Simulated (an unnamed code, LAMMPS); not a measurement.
# Relaxing glassy 32SiO2-44B2O3-12CaO-12K2O (mol %) (128 atoms)

Wanted: the relaxed structure of glassy 32SiO2-44B2O3-12CaO-12K2O (mol %) (128 atoms) and its electronic structure.

Calculated with the unnamed code; Kohn-Sham DFT, PBE, PAW (set soft_2), plane waves.

Report form: the programs' logs are mostly left out.

### 1. The starting structure

The cell holds 128 atoms: 11 Si, 30 B, 4 Ca, 8 K and 75 O. Cell: a = 11.937 Å, b = 11.937 Å, c = 11.937 Å, α = 90.0°, β = 90.0°, γ = 90.0°. 128 atoms (11 Si, 30 B, 4 Ca, 8 K, 75 O) placed at random at 2.23 g/cm³, melted at 3000 K for 20 ps at fixed volume with the Buckingham and Coulomb pair potential of Guillot and Sator (Geochim. Cosmochim. Acta 71, 1249 (2007)) with the boron terms of Wang et al. (J. Non-Cryst. Solids 498, 294 (2018)). Quenched from 3000 K to 300 K at 20 K/ps and fixed volume, held 10 ps at zero pressure.

What the set-up can't give: The quench rate of 20 K/ps far exceeds what a furnace or splat quench reaches, so expect more defects and frozen-in strain than in a real sample. The network of bonds at the start is that of the classical potential that made the cell. The Brillouin zone is sampled at Γ only, in a cell whose shortest periodic width is 12 Å.

### 2. How the cell was made

A classical potential supplies the starting structure, since it reaches far longer times than DFT.

This step: classical MD, Buckingham and Coulomb pair potential of Guillot and Sator (Geochim. Cosmochim. Acta 71, 1249 (2007)) with the boron terms of Wang et al. (J. Non-Cryst. Solids 498, 294 (2018)) (LAMMPS 22 Jul 2025 - Update 4).

in.lmp

```
# melt-quench of Si11B30Ca4K8O75
units metal
atom_style charge
boundary p p p
region box block 0 11.9788 0 11.9788 0 11.9788
create_box 5 box
mass 1 28.0850   # Si
mass 2 10.8100   # B
mass 3 40.0780   # Ca
mass 4 39.0983   # K
mass 5 15.9990   # O
create_atoms 1 random 11 240704 NULL overlap 1.5 maxtry 2000
create_atoms 2 random 30 240711 NULL overlap 1.5 maxtry 2000
create_atoms 3 random 4 240718 NULL overlap 1.5 maxtry 2000
create_atoms 4 random 8 240725 NULL overlap 1.5 maxtry 2000
create_atoms 5 random 75 240732 NULL overlap 1.5 maxtry 2000
pair_style buck/coul/long 9.0
pair_coeff * * 0.0 1.0 0.0
pair_coeff 1 5 50306.10 0.161 46.2978   # Si-O
pair_coeff 2 5 206941.81 0.124 35.0018   # B-O
pair_coeff 3 5 155667.70 0.178 42.2597   # Ca-O
pair_coeff 4 5 2284.77 0.29 0   # K-O
pair_coeff 5 5 9022.79 0.265 85.0921   # O-O
pair_coeff 2 2 484.40 0.35 0.0   # B-B
pair_coeff 1 2 337.70 0.29 0.0   # Si-B
set type 1 charge 1.89
set type 2 charge 1.4175
set type 3 charge 0.945
set type 4 charge 0.4725
set type 5 charge -0.945
kspace_style pppm 1.0e-4
neigh_modify delay 0 every 1 check yes
thermo_style custom step time temp pe press density
thermo_modify norm yes
# [... 17 lines left out ...]
fix md all nvt temp 3000 300 0.1
run 135000 post no
unfix md
thermo 3333
fix md all npt temp 300 300 0.1 iso 0 0 1
run 10000 post no
unfix md
write_dump all custom glass.dump id type xs ys zs modify sort id
```

Run with:

```console
> lmp -in in.lmp -log none -nocite
```

### 3. Single point at the start

The forces at the start show how far the geometry lies from a minimum of this functional.

input.yaml

```yaml
crystal:
  lattice:
    - [11.93712, 0.0, 0.0]
    - [0.0, 11.93712, 0.0]
    - [0.0, 0.0, 11.93712]
  atoms:
    - { symbol: Si, position: [0.45392, 0.74331, 0.7732] }
    - { symbol: Si, position: [0.60885, 0.09213, 0.0527] }
    - { symbol: Si, position: [0.61606, 0.11215, 0.42871] }
    - { symbol: Si, position: [0.56355, 0.65568, 0.44341] }
    - { symbol: Si, position: [0.2679, 0.17634, 0.9686] }
    - { symbol: Si, position: [0.54863, 0.45015, 0.05697] }
    - { symbol: Si, position: [0.33447, 0.30375, 0.34902] }
    - { symbol: Si, position: [0.09742, 0.29801, 0.21571] }
    - { symbol: Si, position: [0.7619, 0.40345, 0.63965] }
    - { symbol: Si, position: [0.65983, 0.76527, 0.63717] }
    - { symbol: Si, position: [0.83662, 0.16795, 0.31954] }
    - { symbol: B, position: [0.09984, 0.08396, 0.08586] }
    - { symbol: B, position: [0.77949, 0.46102, 0.15066] }
    - { symbol: B, position: [0.62793, 0.35264, 0.44813] }
    - { symbol: B, position: [0.39238, 0.10094, 0.36234] }
    - { symbol: B, position: [0.4066, 0.49721, 0.73286] }
    - { symbol: B, position: [0.56788, 0.8391, 0.32112] }
    - { symbol: B, position: [0.42841, 0.24615, 0.13506] }
    - { symbol: B, position: [0.95254, 0.92404, 0.15035] }
    - { symbol: B, position: [0.76202, 0.9747, 0.54799] }
    - { symbol: B, position: [0.38419, 0.48928, 0.50569] }
    - { symbol: B, position: [0.62275, 0.44772, 0.82827] }
    - { symbol: B, position: [0.58193, 0.50236, 0.27403] }
    - { symbol: B, position: [0.71772, 0.66487, 0.83656] }
    - { symbol: B, position: [0.05653, 0.68787, 0.45262] }
    - { symbol: B, position: [0.17755, 0.498, 0.10395] }
    - { symbol: B, position: [0.90127, 0.53883, 0.52788] }
    - { symbol: B, position: [0.39951, 0.78512, 0.17262] }
    - { symbol: B, position: [0.79206, 0.23981, 0.0988] }
    - { symbol: B, position: [0.88493, 0.38329, 0.34715] }
    - { symbol: B, position: [0.27007, 0.4101, 0.90801] }
    - { symbol: B, position: [0.45666, 0.09257, 0.86199] }
    [... 90 atom lines left out ...]
    - { symbol: O, position: [0.82082, 0.27648, 0.38974] }
    - { symbol: O, position: [0.52052, 0.1613, 0.12228] }
    - { symbol: O, position: [0.00036, 0.82072, 0.16829] }
    - { symbol: O, position: [0.9996, 0.00888, 0.08779] }
    - { symbol: O, position: [0.34956, 0.07832, 0.90912] }
    - { symbol: O, position: [0.90317, 0.45807, 0.44248] }
kpoints:
  mp_grid: { grid: [1, 1, 1] }
hamiltonian:
  xc: pbe
scf:
  occupations: { method: gaussian, width: 0.025 }
output:
  forces: true
```

Run with:

```console
> dft run input.yaml --threads 8 --pin off --max-ram 15872MiB --backend cpu --events-out ev --progress --plain --runs-dir out
```

Run time: 19 s. Hardware: 8 threads of Arm Neoverse V1, shared host; peak memory 2.4 GiB.

Numbers from this run:

```yaml
free_energy: -73911.8214 eV
free_energy_per_atom: -577.4361 eV/atom
scf_cycles: 11
r_m_s_force_component: 1.141 eV/Å
longest_force: 4.318 eV/Å
fermi_energy: 4.579 eV
```

The r.m.s. force component of 1.1 eV/Å sets the starting point.

Length of the force by element:

```csv
element,coordination,atoms,mean length of the force (eV/Å),spread,least,most
B,all,30,2.45,0.895,0.969,4.32
Ca,all,4,1.10,0.533,0.185,1.52
K,all,8,1.00,0.635,0.170,2.01
O,all,75,1.58,0.723,0.332,3.88
Si,all,11,2.09,0.667,0.761,3.14
```

### 4. Relaxation

With the cell held, the atoms are moved downhill towards a nearby minimum.

Changes to input.yaml since step 3:

```diff
@@ -15 +15,4 @@
   forces: true
+relax:
+  f_tol: 0.05
+  max_steps: 120
```

Run time: 7.4 min. Hardware: 8 threads; peak memory 2.4 GiB.

Relaxation path (22 of 41):

```csv
step,energy less that of the first step (eV),largest force component (eV/Å)
1,0.0000,4.0581
3,-9.4982,0.8239
5,-11.5562,1.0477
7,-12.4494,0.3989
9,-12.9590,0.2679
11,-13.3218,0.1904
12,-13.4401,0.4478
14,-13.6553,0.2715
16,-13.8700,0.3709
18,-14.0731,0.3197
20,-14.2123,0.3483
22,-14.2802,0.5789
24,-14.3282,0.4613
26,-14.3963,0.2449
28,-14.4206,0.1410
30,-14.4410,0.1192
31,-14.4488,0.1092
33,-14.4802,0.1776
35,-14.5004,0.0779
37,-14.5116,0.0629
39,-14.5139,0.0708
41,-14.5151,0.0210
```

Relaxation steps 24, 27, 36, 38, 40 were tried and not accepted.

The atoms that moved most (Å):

```csv
atom,dx,dy,dz,length
K48,-2.051,-1.077,0.572,2.386
K52,-1.475,-1.101,-0.662,1.956
K46,-0.276,-1.629,-0.983,1.922
K49,0.783,-1.131,0.754,1.569
K50,-0.537,-0.237,-1.081,1.230
O94,0.314,-1.035,-0.374,1.145
O120,0.015,0.376,0.884,0.961
O68,0.607,-0.154,-0.602,0.869
```

The relaxation changed the energy by -113 meV/atom, and atoms moved by 0.55 Å r.m.s., 2.4 Å at most.

### 5. Distances and neighbours after relaxation

Bonds before and after, by the cutoffs listed below:

```csv
pair,bonds before,bonds after,mean before (Å),mean after (Å),spread before (Å),spread after (Å)
O-B,101,101,1.435,1.434,0.055,0.074
O-Si,44,44,1.635,1.642,0.037,0.032
O-K,31,43,3.086,2.834,0.132,0.158
O-Ca,24,22,2.457,2.387,0.129,0.136
```

Density 2.25 g/cm³, 13.29 Å³ an atom.

Pair distribution functions g(r), in bins of 0.2 Å:

```csv
r (Å),total,O-O,O-B,O-Si,O-K,O-Ca,B-B
1.30,1.74,0.00,6.35,0.00,0.00,0.00,0.00
1.50,2.37,0.00,8.17,1.32,0.00,0.00,0.00
1.70,1.33,0.00,0.44,12.03,0.00,0.00,0.00
1.90,0.00,0.00,0.00,0.00,0.00,0.00,0.00
2.10,0.02,0.00,0.00,0.00,0.00,0.50,0.00
2.30,0.85,1.94,0.00,0.00,0.00,5.05,0.00
2.50,1.42,3.54,0.10,0.00,0.17,2.61,1.37
2.70,1.25,1.85,0.00,0.11,2.80,0.62,4.19
2.90,0.72,0.48,0.17,0.29,2.04,0.00,0.92
3.10,0.82,0.52,1.12,0.50,1.08,1.19,0.32
3.30,1.09,0.88,1.67,1.36,0.30,0.00,0.00
3.50,1.16,0.86,1.55,1.61,0.65,0.55,0.61
3.70,1.28,0.60,2.17,1.91,1.06,1.15,0.56
3.90,1.19,0.84,1.28,2.15,1.04,1.18,1.21
4.10,0.85,0.68,0.84,1.00,0.88,1.76,1.08
4.30,0.89,1.11,0.70,0.88,0.97,0.87,1.05
4.50,1.20,1.56,0.78,0.69,1.50,1.33,1.56
4.70,1.22,1.68,0.94,0.74,1.54,1.22,1.16
4.90,1.04,1.24,0.68,1.02,0.66,1.23,1.18
5.10,0.85,0.91,0.81,0.82,0.91,0.70,0.93
5.30,0.89,0.72,1.10,1.05,0.80,0.48,1.07
5.50,0.93,0.83,1.06,1.19,0.60,0.74,0.75
5.70,1.00,0.89,1.37,1.26,0.48,0.62,0.65
5.90,1.01,0.89,1.27,0.99,0.91,0.78,0.83
```

Bonds by pair of elements; cutoffs follow the first minimum of g(r), held within bounds set by covalent radii, and pairs that aren't listed don't count as bonded:

```csv
pair A-B,cutoff (Å),bonds,mean length (Å),spread (Å),shortest (Å),B about A,A about B
O-B,1.83,101,1.43,0.074,1.32,1.35,3.37
O-Si,2.08,44,1.64,0.032,1.56,0.587,4
O-K,3.27,43,2.83,0.158,2.56,0.573,5.38
O-Ca,2.88,22,2.39,0.136,2.14,0.293,5.5
```

How many atoms have how many bonded neighbours:

```csv
element,mean,2,3,4,5,6,7
B,3.37,0,19,11,0,0,0
Ca,5.5,0,0,0,2,2,0
K,5.38,0,0,2,3,1,2
O,2.8,23,44,8,0,0,0
Si,4,0,0,11,0,0,0
```

Bond angles, per cent of each kind in bins of 5°:

```csv
angle (°),O-B-O,O-K-O,O-Si-O,B-O-K,O-Ca-O
45–50,0.0,9.1,0.0,0.0,0.0
50–55,0.0,6.1,0.0,0.0,0.0
55–60,0.0,4.0,0.0,0.0,4.0
60–65,0.0,0.0,0.0,0.0,12.0
65–70,0.0,4.0,0.0,1.7,0.0
70–75,0.0,7.1,0.0,0.0,0.0
75–80,0.0,6.1,0.0,1.7,6.0
80–85,0.0,4.0,0.0,3.3,6.0
85–90,0.0,1.0,0.0,8.3,6.0
90–95,0.0,6.1,1.5,8.3,14.0
95–100,0.8,6.1,3.0,16.7,0.0
100–105,7.3,3.0,16.7,15.0,8.0
105–110,20.3,8.1,33.3,8.3,6.0
110–115,28.5,7.1,34.8,3.3,8.0
115–120,22.0,4.0,7.6,10.0,8.0
120–125,15.4,4.0,3.0,13.3,2.0
125–130,4.1,3.0,0.0,5.0,4.0
130–135,1.6,3.0,0.0,1.7,4.0
135–140,0.0,2.0,0.0,1.7,2.0
140–145,0.0,2.0,0.0,1.7,4.0
145–150,0.0,2.0,0.0,0.0,0.0
150–155,0.0,2.0,0.0,0.0,2.0
155–160,0.0,1.0,0.0,0.0,0.0
160–165,0.0,4.0,0.0,0.0,2.0
165–170,0.0,1.0,0.0,0.0,2.0
```

Bond angles (no mean is given where the spread exceeds 20°):

```csv
angle,count,mean (°),spread (°)
O-B-O,123,114,7.1
O-K-O,99,-,-
O-Si-O,66,109,5.1
B-O-K,60,106,15.2
O-Ca-O,50,-,-
```

Oxygen atoms by the number of network formers (Si, P, Ge, B, Al, As, Ga) bound to them:

```csv
network formers bound to O,O atoms,per cent
0,0,0
1,6,8
2,68,90.7
3,1,1.3
```

Network units: each former by its oxygen neighbours and how many of them bridge to another former:

```csv
former,O neighbours,bridging O,atoms
Si,4,3,1
Si,4,4,10
B,3,2,5
B,3,3,14
B,4,4,11
```

Bond length by coordination (bonds to H left out):

```csv
element,coordination,atoms,mean bond length (Å)
B,3,19,1.39
B,4,11,1.49
Ca,5,2,2.39
Ca,6,2,2.38
K,4,2,2.73
K,5,3,2.83
K,6,1,2.85
K,7,2,2.89
O,2,23,1.50
O,3,44,1.92
O,4,8,2.14
```

Rings of the network by King's shortest-path rule, up to 12 atoms, one path for each pair of neighbours; H, halogens, alkali and alkaline-earth atoms are left out, and the last column divides by all other atoms, bonded or not:

```csv
ring size (atoms),rings,per network atom
8,3,0.026
10,10,0.086
12,15,0.129
```

For some of the pairs, g(r) has its first main peak near 2.4 Å (O-O), 1.4 Å (O-B), 1.6 Å (O-Si), 2.7 Å (O-K), 2.4 Å (O-Ca) and 2.7 Å (B-B). Counting bonds as in the table, 63 % of B atoms have 3, 50 % of Ca atoms have 5 and as many 6, 38 % of K atoms have 5 and 59 % of O atoms have 3 bonded neighbours. The O-B-O angle averages 114° with a spread of 7°. 91 % of the oxygens bridge two formers (Si and B) and 8 % are non-bridging; 1 % join three. The commonest B unit has 3 oxygens, 3 of them shared with other formers (14 of 30 atoms). Rings of 12 atoms are the most common (54 % of those counted); sizes run from 8 to 12, where the search stops.

### 6. Single point at the relaxed geometry

One more single point at the end of the walk gives the fuller output and checks the residual forces.

input.yaml

```yaml
crystal:
  lattice:
    - [11.93712, 0.0, 0.0]
    - [0.0, 11.93712, 0.0]
    - [0.0, 0.0, 11.93712]
  atoms:
    - { symbol: Si, position: [0.4163, 0.73715, 0.77611] }
    - { symbol: Si, position: [0.619, 0.1138, 0.05906] }
    - { symbol: Si, position: [0.61722, 0.14056, 0.44926] }
    - { symbol: Si, position: [0.57057, 0.65723, 0.43273] }
    - { symbol: Si, position: [0.28104, 0.17276, 0.98641] }
    - { symbol: Si, position: [0.56433, 0.46904, 0.04628] }
    - { symbol: Si, position: [0.34039, 0.30677, 0.34244] }
    - { symbol: Si, position: [0.10594, 0.31827, 0.21428] }
    - { symbol: Si, position: [0.7703, 0.40928, 0.63332] }
    - { symbol: Si, position: [0.63919, 0.77959, 0.64168] }
    - { symbol: Si, position: [0.82476, 0.19404, 0.32642] }
    - { symbol: B, position: [0.11437, 0.08069, 0.13734] }
    - { symbol: B, position: [0.79503, 0.47063, 0.14233] }
    - { symbol: B, position: [0.6326, 0.3714, 0.44631] }
    - { symbol: B, position: [0.39658, 0.08559, 0.38805] }
    - { symbol: B, position: [0.40088, 0.49508, 0.73747] }
    - { symbol: B, position: [0.56413, 0.83244, 0.2829] }
    - { symbol: B, position: [0.4462, 0.26884, 0.13189] }
    - { symbol: B, position: [0.96302, 0.9201, 0.16561] }
    - { symbol: B, position: [0.74827, 0.98586, 0.55614] }
    - { symbol: B, position: [0.40633, 0.48694, 0.50481] }
    - { symbol: B, position: [0.62176, 0.47662, 0.81642] }
    - { symbol: B, position: [0.59142, 0.5026, 0.27428] }
    - { symbol: B, position: [0.73566, 0.66073, 0.80878] }
    - { symbol: B, position: [0.06904, 0.68767, 0.48239] }
    - { symbol: B, position: [0.20658, 0.49945, 0.08462] }
    - { symbol: B, position: [0.9241, 0.54245, 0.53753] }
    - { symbol: B, position: [0.3827, 0.79074, 0.17263] }
    - { symbol: B, position: [0.78986, 0.25637, 0.10322] }
    - { symbol: B, position: [0.89554, 0.41326, 0.33178] }
    - { symbol: B, position: [0.27048, 0.39455, 0.89253] }
    - { symbol: B, position: [0.47882, 0.10844, 0.87004] }
    [... 90 atom lines left out ...]
    - { symbol: O, position: [0.83103, 0.3207, 0.37785] }
    - { symbol: O, position: [0.53003, 0.17709, 0.13309] }
    - { symbol: O, position: [0.00841, 0.82256, 0.19703] }
    - { symbol: O, position: [0.01435, 0.01206, 0.11846] }
    - { symbol: O, position: [0.37025, 0.09362, 0.91269] }
    - { symbol: O, position: [0.9259, 0.49911, 0.43229] }
kpoints:
  mp_grid: { grid: [1, 1, 1] }
hamiltonian:
  xc: pbe
scf:
  occupations: { method: gaussian, width: 0.025 }
output:
  forces: true
  stress: true
  populations: true
  dos:
    method: { smearing: { sigma: 0.08 } }
    de: 0.1
    projected: { site_lists: { B: [B], Ca: [Ca], K: [K], O: [O], Si: [Si] } }
  eigenvalues: true
  write_density: true
  write_potential: true
  volumetric_format: npy
```

Wall time 23 s (8 threads); peak memory 2.5 GiB.

The program notes that the exchange-correlation potential is rough where the density is thin.

Numbers from this run:

| Item | Value |
| --- | --- |
| free energy | -73926.3364 eV |
| free energy per atom | -577.5495 eV/atom |
| SCF cycles | 10 |
| pressure | -1.342 GPa |
| r.m.s. force component | 0.0044 eV/Å |
| longest force | 0.0224 eV/Å |
| Fermi energy | 5.077 eV |
| gap (highest filled to lowest empty level) | 3.249 eV |
| spilling of the projection | 0.009916 |

Löwdin charges by element and coordination (they lack the spilled electrons, 0.054 e an atom on average):

```csv
element,coordination,atoms,mean charge (e),spread,least,most
B,all,30,0.596,0.0269,0.522,0.653
B,3,19,0.597,0.0319,0.522,0.653
B,4,11,0.594,0.0144,0.563,0.609
Ca,all,4,1.80,0.0168,1.78,1.82
Ca,5,2,1.80,0.0187,1.78,1.82
Ca,6,2,1.80,0.0146,1.78,1.81
K,all,8,0.892,0.0099,0.881,0.912
K,4,2,0.890,0.0046,0.885,0.894
K,5,3,0.902,0.0086,0.890,0.912
K,6,1,0.883,0,0.883,0.883
K,7,2,0.885,0.0041,0.881,0.889
O,all,75,-0.591,0.122,-0.976,-0.377
O,2,23,-0.566,0.109,-0.776,-0.377
O,3,44,-0.605,0.132,-0.976,-0.415
O,4,8,-0.585,0.0885,-0.732,-0.481
Si,all,11,1.73,0.0289,1.66,1.77
```

Density of states as counts of states in windows of 1 eV (from the Fermi level), total and the larger projections:

```csv
from (eV),to (eV),total,O p,B p,K p
-18,-15,0.0,0.0,0.0,0.0
-15,-14,42.0,0.3,0.1,41.3
-14,-13,6.0,0.1,0.0,5.9
-13,-12,1.8,1.2,0.1,0.0
-12,-11,18.5,12.8,1.0,0.0
-11,-10,23.2,16.0,2.1,0.0
-10,-9,26.2,18.4,3.5,0.0
-9,-8,45.5,32.1,8.5,0.1
-8,-7,29.5,21.1,5.7,0.0
-7,-6,41.4,31.2,6.1,0.1
-6,-5,54.9,46.3,3.3,0.1
-5,-4,76.2,69.3,2.4,0.1
-4,-3,78.5,73.8,1.4,0.1
-3,-2,48.8,46.8,0.5,0.0
-2,-1,5.4,5.3,0.1,0.0
-1,1,0.0,0.0,0.0,0.0
1,2,2.0,0.0,0.0,0.0
2,3,6.9,0.4,0.4,0.0
3,4,26.5,3.1,9.2,0.0
4,5,49.6,4.8,12.1,0.0
```

The curve was stored every 0.100 eV, coarse against its broadening of 0.08 eV, so these counts are rough.

Between -26 and -18 eV lie 174 more states.

The levels nearest the highest filled one (over half full), pooled over k-points and spins:

```csv
level less the highest filled one (eV),occupation
-0.620,2
-0.520,2
-0.434,2
-0.361,2
-0.339,2
0,2
3.25,0
4.08,0
4.42,0
4.44,0
4.62,0
4.86,0
```

Mean Löwdin charges: B +0.60, Ca +1.80, K +0.89, O -0.59, Si +1.73 e (they miss 0.99 % of the electrons, so they add up to more than the cell's charge).

The surroundings of O98, whose charge lies farthest from its element's mean, nearest first, numbered as they follow in the input and with coordinates relative to it.

```csv
atom,x,y,z,distance (Å),bonds,Löwdin charge (e)
O98,0.00,0.00,0.00,0.00,3,-0.98
Si1,1.26,-0.96,-0.23,1.60,4,1.66
Ca42,-0.83,0.77,2.10,2.38,5,1.78
O92,0.75,-2.44,-0.75,2.66,3,-0.67
O95,2.37,-0.32,-1.31,2.73,3,-0.80
O104,2.17,-1.21,1.13,2.73,3,-0.64
K51,-1.82,-2.50,-0.25,3.10,7,0.89
O85,-2.51,-0.78,1.78,3.18,3,-0.75
O113,0.88,-0.65,3.02,3.21,3,-0.52
```

The column of bonds counts only the pairs O-B within 1.83 Å, O-Si within 2.08 Å, O-K within 3.27 Å, O-Ca within 2.88 Å; other neighbours, such as metal atoms beside each other in a compound, aren't counted, and periodic images can show an atom twice.

### 7. Summary of results

* energy change in the relaxation: -113.4 meV/atom
* r.m.s. displacement: 0.5542 Å
* largest displacement: 2.386 Å
* free energy per atom: -577.5495 eV/atom
* pressure: -1.342 GPa
* r.m.s. force component: 0.0044 eV/Å
* gap (highest filled to lowest empty level): 3.249 eV
* wall time of the 3 DFT runs: 8.1 min

What this shows: Relaxation lowers the energy by 113 meV/atom and moves atoms by 0.55 Å r.m.s.; the r.m.s. force component goes from 1.1 to 0.0044 eV/Å. By the final cutoffs 13 of 200 bonded pairs parted and 23 joined. First to last step the energy falls by 14.515 eV; the largest move, 2.39 Å, is that of K48. The O-K bonds change most in mean length: from 3.086 Å (spread 0.132) to 2.834 Å (spread 0.158), and their number from 31 to 43. Counting bonds as in the table, 63 % of B atoms have 3, 50 % of Ca atoms have 5 and as many 6, 38 % of K atoms have 5 and 59 % of O atoms have 3 bonded neighbours. 91 % of the oxygens bridge two formers (Si and B) and 8 % are non-bridging; 1 % join three. Between filled and empty levels lie 3.25 eV (at Γ alone); a semilocal functional tends to put such gaps too low. In a disordered cell it changes from sample to sample, and tail or defect levels can set it.

What to keep in mind: The network of bonds at the start is that of the classical potential that made the cell; in DFT 13 of its 200 bonded pairs passed out of the cutoffs and 23 came within them.

[Logs are printed without paths, hosts, clocks, repeated set-up lines and the standing remarks that a program may print on its own settings, such as how far it seeks lower states.]

[Hosts, paths, dates, database ids (printed as entryN), source tags and the programs' standing remarks are cut or masked in the printed files.]
